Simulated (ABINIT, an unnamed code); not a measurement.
## Converging GW for LiBr (P6_3mc) in ABINIT

Aim: raise bands and screening cutoff together for LiBr (P6_3mc) and follow gap and time.

Method: LDA and many-body steps on it, plane waves, in ABINIT 10.8.3.

**1. Set-up**

The structure is hexagonal, space group P6_3mc (No. 186). The conventional cell has a = 4.140 Å, b = 4.140 Å, c = 6.693 Å, α = 90.00°, β = 90.00°, γ = 120.00°. Nearest to Li lie 4 Br at 2.52 to 2.54 Å. Nearest to Br lie 4 Li at 2.52 to 2.54 Å. Farther neighbours and most contacts between anions are not listed.

The cell and positions are those that the Materials Project relaxed with its own functionals (PBE, PBE+U or r2SCAN), kept fixed. This is not the form that LiBr usually takes at ambient conditions.

**2. Empty states on the mesh, 3×3×2 mesh, 187 bands**

This step: ABINIT 10.8.3; DFT, LDA, plane waves, norm-conserving pseudopotentials.

The sums over transitions need many empty states on a uniform mesh; this step solves for them.

run.abi reads:

```
acell 3*1.0 Angstrom
rprim 
  4.139870978409 -0.000000000002 0.000000000000
  -2.069935489203 3.585233435693 0.000000000000
  0.000000000000 0.000000000000 6.693291490000
ntypat 2
znucl 3 35
natom 4
typat 1 1 2 2
xred 
  0.666666666667 0.333333333333 0.876875240000
  0.333333333333 0.666666666667 0.376875240000
  0.666666666667 0.333333333333 0.498122760000
  0.333333333333 0.666666666667 0.998122760000
pp_dirpath "pseudos"
pseudos "Li.upf, Br.upf"
ecut 33
ngkpt 3 3 2
nshiftk 1
shiftk 0 0 0
kptopt 1
chksymbreak 0
iscf -2
irdden 1
istwfk *1
nband 187
nbdbuf 16
tolwfr 1e-09
nstep 60
prtvol 0
indata_prefix "in"
outdata_prefix "out"
tmpdata_prefix "tmp"
```

Launch:

```console
OMP_NUM_THREADS=1 mpirun -n 4 abinit run.abi > log
```

Numbers of over 12 decimals in the logs are rounded to 6 here.

The log of the run:

```text
.Version 10.8.3 of ABINIT. v10.8.2 released Aug 2026.

 Symmetries : space group P6_3 m c (#186); Bravais hP (primitive hexag.)
[... echo of the input left out ...]
== DATASET  1 ==================================================================
-   mpi_nproc: 4, omp_nthreads: 1 (-1 if OMP is not activated)

--- !DatasetInfo
iteration_state: {dtset: 1, }
dimensions: {natom: 4, nkpt: 6, mband: 187, nsppol: 1, nspinor: 1, nspden: 1, mpw: 6102, }
cutoff_energies: {ecut:  33.0, pawecutdg:  -1.0, }
[...]
2.86863    2.86921    2.86921    2.89306    2.89423    2.89710    2.91231    2.91231
   2.91816    2.91816    2.92679    2.92679    2.95209    2.96328    2.96329    2.96652
   2.97762    2.98214    3.01184
 prteigrs : prtvol=0 or 1, do not print more k-points.

== END DATASET(S) ==============================================================
================================================================================

 -outvars: echo values of variables after computation  --------
            nband         187
             nkpt           6
          spgroup         186
 [... the other variables as echoed above ...]

 Calculation completed.
```

Run time: 96 s. Hardware: 4 MPI ranks of Arm Neoverse V1, shared host; peak memory 0.42 GiB; 6.4 min of CPU time.

This step gave:

```
gap                                                           : 4.634 eV
k of the valence top                                          : 0, 0, 0
k of the conduction bottom                                    : 0, 0, 0
least direct gap                                              : 4.634 eV
k points computed                                             : 6
lowest point of the top converged band, above the valence top : 75.5236 eV
```

On this mesh the gap is 4.634 eV.

The density comes from a self-consistent run that is not shown.

**3. Screening, 3×3×2 mesh, 30 bands, screening to 62.6 eV**

The RPA dielectric matrix is built and inverted for each q.

This step: RPA screening on LDA, plane waves, norm-conserving pseudopotentials.

Edit run.abi of step 2 so:

```diff
@@ -22,10 +22,11 @@
 chksymbreak 0
-iscf -2
-irdden 1
 istwfk *1
-nband 187
-nbdbuf 16
-tolwfr 1e-09
-nstep 60
-prtvol 0
+occopt 1
+irdwfk 1
+optdriver 3
+nband 30
+ecuteps 2.3
+inclvkb 2
+awtr 1
+symchi 1
 indata_prefix "in"
```

The log of the run:

```text
.Version 10.8.3 of ABINIT. v10.8.2 released Aug 2026.

 Symmetries : space group P6_3 m c (#186); Bravais hP (primitive hexag.)
[... echo of the input left out ...]
== DATASET  1 ==================================================================
-   mpi_nproc: 4, omp_nthreads: 1 (-1 if OMP is not activated)

--- !DatasetInfo
iteration_state: {dtset: 1, }
dimensions: {natom: 4, nkpt: 6, mband: 30, nsppol: 1, nspinor: 1, nspden: 1, mpw: 6102, }
cutoff_energies: {ecut:  33.0, pawecutdg:  -1.0, }
electrons: {nelect:   2.00000000E+01, charge:   0.00000000E+00, occopt:   1.00000000E+00, tsmear:   1.00000000E-02, }

 SCREENING: Calculation of the susceptibility and dielectric matrices

 Based on a program developped by R.W. Godby, V. Olevano, G. Onida, and L. Reining.
 Incorporated in ABINIT by V. Olevano, G.-M. Rignanese, and M. Torrent.
.Using double precision arithmetic ; gwpc =  8

[... cell and pseudopotentials left out ...]
--------------------------------------------------------------------------------

 ==== K-mesh for the wavefunctions ====
 Number of points in the irreducible wedge :     6
[... list of points left out ...]
 Together with 12 symmetry operations and time-reversal symmetry
 yields    18 points in the full Brillouin Zone.

 ==== Q-mesh for the screening function ====
 Number of points in the irreducible wedge :     6
[... list of points left out ...]
 Together with 12 symmetry operations and time-reversal symmetry
 yields    18 points in the full Brillouin Zone.

 setmesh: FFT mesh size selected  =    30x   30x   48
          total number of points  =        43200

 vcoul_init : cutoff-mode = AUXILIARY_FUNCTION
 q-points for optical limit:   1
     1)      0.000010    0.000020    0.000030

- screening: taking advantage of time-reversal symmetry
- Maximum band index for partially occupied states nbvw = 10
- Remaining bands to be divided among processors   nbcw = 20
- Number of bands treated by each node ~5

 Number of electrons calculated from density =   20.0000; Expected =   20.0000
 average of density, n =  0.029832
 r_s =    2.0002
 omega_plasma =   16.6610 [eV]

 calculating chi0 at frequencies [eV] :
  1    0.000000E+00    0.000000E+00
  2    0.000000E+00    1.666097E+01

--------------------------------------------------------------------------------
  q-point number  1        q = ( 0.000000, 0.000000, 0.000000) [r.l.u.]
--------------------------------------------------------------------------------
[... chi0 elements left out ...]
 For q-point:  0.000010 0.000020 0.000030
  dielectric constant =   2.8072
  dielectric constant without local fields =   3.3247

  Average fulfillment of the sum rule on Im[epsilon] for q-point    1 :     40.26  [%]
[... wings left out ...]
  q-point number  2        q = ( 0.333333, 0.000000, 0.000000) [r.l.u.]
--------------------------------------------------------------------------------
[... chi0 elements left out ...]
  Average fulfillment of the sum rule on Im[epsilon] for q-point    2 :     51.48  [%]

 [... 4 further q-points ...]
```

The job ended after 4.8 s (4 MPI ranks; peak memory 0.65 GiB).

This step gave:

```
ε∞ with local fields, on this mesh, along the program's q direction : 2.807
the same without local fields                                       : 3.325
plasma frequency                                                    : 16.66 eV
plane waves in the screening matrix                                 : 111
```

Local fields lower ε∞ by 16 %. On a Γ-centred mesh this coarse the value itself is usually too large, while a short band sum pulls it down.

**4. 30 bands, 62.6 eV**

The self-energy is evaluated for the states that the input lists, and the levels follow from it, in one-shot runs by the linearised quasiparticle equation.

This step: G0W0 on LDA, plane waves, norm-conserving pseudopotentials.

Edit run.abi of step 3 so:

```diff
@@ -25,8 +25,15 @@
 irdwfk 1
-optdriver 3
+optdriver 4
 nband 30
+gwcalctyp 0
+ecutsigx 33
+symsigma 1
+nkptgw 1
+kptgw 
+  0.0000000000 0.0000000000 0.0000000000
+bdgw 
+  8 12
 ecuteps 2.3
-inclvkb 2
-awtr 1
-symchi 1
+irdscr 1
+ppmodel 1
 indata_prefix "in"
```

The log of the run:

```text
.Version 10.8.3 of ABINIT. v10.8.2 released Aug 2026.

 Symmetries : space group P6_3 m c (#186); Bravais hP (primitive hexag.)
[... echo of the input left out ...]
== DATASET  1 ==================================================================
-   mpi_nproc: 4, omp_nthreads: 1 (-1 if OMP is not activated)

--- !DatasetInfo
iteration_state: {dtset: 1, }
dimensions: {natom: 4, nkpt: 6, mband: 30, nsppol: 1, nspinor: 1, nspden: 1, mpw: 6102, }
cutoff_energies: {ecut:  33.0, pawecutdg:  -1.0, }
electrons: {nelect:   2.00000000E+01, charge:   0.00000000E+00, occopt:   1.00000000E+00, tsmear:   1.00000000E-02, }

 SIGMA: Calculation of the GW corrections

 Based on a program developped by R.W. Godby, V. Olevano, G. Onida, and L. Reining.
 Incorporated in ABINIT by V. Olevano, G.-M. Rignanese, and M. Torrent.
.Using double precision arithmetic ; gwpc =  8

[... cell and pseudopotentials left out ...]
--------------------------------------------------------------------------------

 ==== K-mesh for the wavefunctions ====
 Number of points in the irreducible wedge :     6
[... list of points left out ...]
 Together with 12 symmetry operations and time-reversal symmetry
 yields    18 points in the full Brillouin Zone.

 ==== Q-mesh for screening function ====
 Number of points in the irreducible wedge :     6
[... list of points left out ...]
 Together with 12 symmetry operations and time-reversal symmetry
 yields    18 points in the full Brillouin Zone.

 vcoul_init : cutoff-mode = AUXILIARY_FUNCTION
 q-points for optical limit:   1
     1)      0.000010    0.000020    0.000030
 setmesh: FFT mesh size selected  =    36x   36x   72
          total number of points  =        93312

 Number of electrons calculated from density =   20.0000; Expected =   20.0000
 average of density, n =  0.029832
 r_s =    2.0002
 omega_plasma =   16.6610 [eV]

 === KS Band Gaps ===
  >>>> For spin  1
   Minimum direct gap =   4.6339 [eV], located at k-point      :   0.0000  0.0000  0.0000
   Fundamental gap    =   4.6339 [eV], Top of valence bands at :   0.0000  0.0000  0.0000
                                       Bottom of conduction at :   0.0000  0.0000  0.0000
 SIGMA fundamental parameters:
 PLASMON POLE MODEL  1
 number of plane-waves for SigmaX                 6039
 number of plane-waves for SigmaC and W            111
 number of plane-waves for wavefunctions          6039
 number of bands                                    30
 number of independent spin polarizations            1
 number of spinorial components                      1
 number of k-points in IBZ                           6
 number of q-points in IBZ                           6
 number of symmetry operations                      12
 number of k-points in BZ                           18
 number of q-points in BZ                           18
 number of frequencies for dSigma/dE                 9
 frequency step for dSigma/dE [eV]                0.25
 number of omega for Sigma on real axis              0
 max omega for Sigma on real axis  [eV]           0.00
 zcut for avoiding poles [eV]                     0.10

 EPSILON^-1 parameters (SCR file):
 dimension of the eps^-1 matrix on file            111
 dimension of the eps^-1 matrix used               111
 number of plane-waves for wavefunctions          6039
 number of bands                                    30
 number of q-points in IBZ                           6
 number of frequencies                               2
 number of real frequencies                          1
 number of imag frequencies                          1

 matrix elements of self-energy operator (all in [eV])

 Perturbative Calculation

--- !SelfEnergy_ee
iteration_state: {dtset: 1, }
kpoint     : [   0.000,    0.000,    0.000, ]
spin       : 1
KS_gap     :    4.634
QP_gap     :    7.026
Delta_QP_KS:    2.392
data: !SigmaeeData |
     Band     E0 <VxcDFT>   SigX SigC(E0)      Z dSigC/dE  Sig(E)    E-E0       E
        8  -1.089 -12.919 -16.584   2.609   0.824  -0.214 -13.789  -0.869  -1.958
        9  -1.089 -12.919 -16.584   2.609   0.824  -0.214 -13.789  -0.869  -1.958
       10  -1.047 -12.934 -16.521   2.575   0.826  -0.211 -13.769  -0.836  -1.883
       11   3.587  -7.533  -3.325  -2.398   0.860  -0.163  -5.976   1.557   5.143
       12   5.619  -8.015  -3.455  -2.363   0.858  -0.166  -6.131   1.884   7.503

== END DATASET(S) ==============================================================
================================================================================

 -outvars: echo values of variables after computation  --------
           etotal      0.0000000000E+00
            nband          30
             nkpt           6
          spgroup         186
 [... the other variables as echoed above ...]

 Calculation completed.
```

Run time: 2.7 s. Hardware: 4 MPI ranks; peak memory 0.14 GiB.

This step gave:

| Item | Value |
| --- | --- |
| G0W0 gap on the points computed | 7.026 eV |
| starting gap on the mesh | 4.634 eV |
| k of the valence top | 0, 0, 0 |
| k of the conduction bottom | 0, 0, 0 |
| Z at the valence top | 0.826 |
| Z at the conduction bottom | 0.86 |
| least direct G0W0 gap on the computed points | 7.026 eV |

The gap on the mesh goes from 4.63 eV to 7.03 eV, a correction of +2.39 eV.

**5. Screening, 3×3×2 mesh, 75 bands, screening to 114.3 eV**

This step: RPA screening on LDA, plane waves, norm-conserving pseudopotentials.

Edit run.abi of step 4 so:

```diff
@@ -25,15 +25,8 @@
 irdwfk 1
-optdriver 4
-nband 30
-gwcalctyp 0
-ecutsigx 33
-symsigma 1
-nkptgw 1
-kptgw 
-  0.0000000000 0.0000000000 0.0000000000
-bdgw 
-  8 12
-ecuteps 2.3
-irdscr 1
-ppmodel 1
+optdriver 3
+nband 75
+ecuteps 4.2
+inclvkb 2
+awtr 1
+symchi 1
 indata_prefix "in"
```

The log of the run:

```text
.Version 10.8.3 of ABINIT. v10.8.2 released Aug 2026.

 Symmetries : space group P6_3 m c (#186); Bravais hP (primitive hexag.)
[... echo of the input left out ...]
== DATASET  1 ==================================================================
-   mpi_nproc: 4, omp_nthreads: 1 (-1 if OMP is not activated)

--- !DatasetInfo
iteration_state: {dtset: 1, }
dimensions: {natom: 4, nkpt: 6, mband: 75, nsppol: 1, nspinor: 1, nspden: 1, mpw: 6102, }
cutoff_energies: {ecut:  33.0, pawecutdg:  -1.0, }
electrons: {nelect:   2.00000000E+01, charge:   0.00000000E+00, occopt:   1.00000000E+00, tsmear:   1.00000000E-02, }

 SCREENING: Calculation of the susceptibility and dielectric matrices

 Based on a program developped by R.W. Godby, V. Olevano, G. Onida, and L. Reining.
 Incorporated in ABINIT by V. Olevano, G.-M. Rignanese, and M. Torrent.
.Using double precision arithmetic ; gwpc =  8

[... cell and pseudopotentials left out ...]
--------------------------------------------------------------------------------

 ==== K-mesh for the wavefunctions ====
 Number of points in the irreducible wedge :     6
[... list of points left out ...]
 Together with 12 symmetry operations and time-reversal symmetry
 yields    18 points in the full Brillouin Zone.

 ==== Q-mesh for the screening function ====
 Number of points in the irreducible wedge :     6
[... list of points left out ...]
 Together with 12 symmetry operations and time-reversal symmetry
 yields    18 points in the full Brillouin Zone.

 setmesh: FFT mesh size selected  =    25x   25x   48
          total number of points  =        30000

 vcoul_init : cutoff-mode = AUXILIARY_FUNCTION
 q-points for optical limit:   1
     1)      0.000010    0.000020    0.000030

- screening: taking advantage of time-reversal symmetry
- Maximum band index for partially occupied states nbvw = 10
- Remaining bands to be divided among processors   nbcw = 65
- Number of bands treated by each node ~16

 Number of electrons calculated from density =   20.0000; Expected =   20.0000
 average of density, n =  0.029832
 r_s =    2.0002
 omega_plasma =   16.6610 [eV]

 calculating chi0 at frequencies [eV] :
  1    0.000000E+00    0.000000E+00
  2    0.000000E+00    1.666097E+01

--------------------------------------------------------------------------------
  q-point number  1        q = ( 0.000000, 0.000000, 0.000000) [r.l.u.]
--------------------------------------------------------------------------------
[... chi0 elements left out ...]
 For q-point:  0.000010 0.000020 0.000030
  dielectric constant =   2.8127
  dielectric constant without local fields =   3.3647

  Average fulfillment of the sum rule on Im[epsilon] for q-point    1 :     69.30  [%]
[... wings left out ...]
  q-point number  2        q = ( 0.333333, 0.000000, 0.000000) [r.l.u.]
--------------------------------------------------------------------------------
[... chi0 elements left out ...]
  Average fulfillment of the sum rule on Im[epsilon] for q-point    2 :     75.46  [%]

 [... 4 further q-points ...]
```

Elapsed: 10 s, on 4 MPI ranks; peak memory 0.71 GiB; 42 s of CPU time.

Numbers from this step:

| Item | Value |
| --- | --- |
| ε∞ with local fields, on this mesh, along the program's q direction | 2.813 |
| the same without local fields | 3.365 |
| plasma frequency | 16.66 eV |
| plane waves in the screening matrix | 287 |

[end of part 1 of 2]

[Paths, hosts, dates, memory and timing lines, banners, echoed tables and standing remarks are left out of the program output.]

[Logs are printed without paths, hosts, clocks, repeated set-up lines and the standing remarks that a program may print on its own settings, such as how far it seeks lower states.]

[Runs of the session that timed out or met a known fault of the program may be left out.]

[Hosts, paths, dates, database ids (printed as entryN), source tags and the programs' standing remarks are cut or masked in the printed files.]

[G0W0 gaps are taken among the corrected bands and points alone; a level outside them can change the order at an edge.]

[Where the unnamed code stands beside ABINIT at settings called matched, ABINIT's density can come from a denser mesh and the files from another edition; pairs whose starting gaps differed by over 0.03 eV were left out, so agreement reads better than it is.]
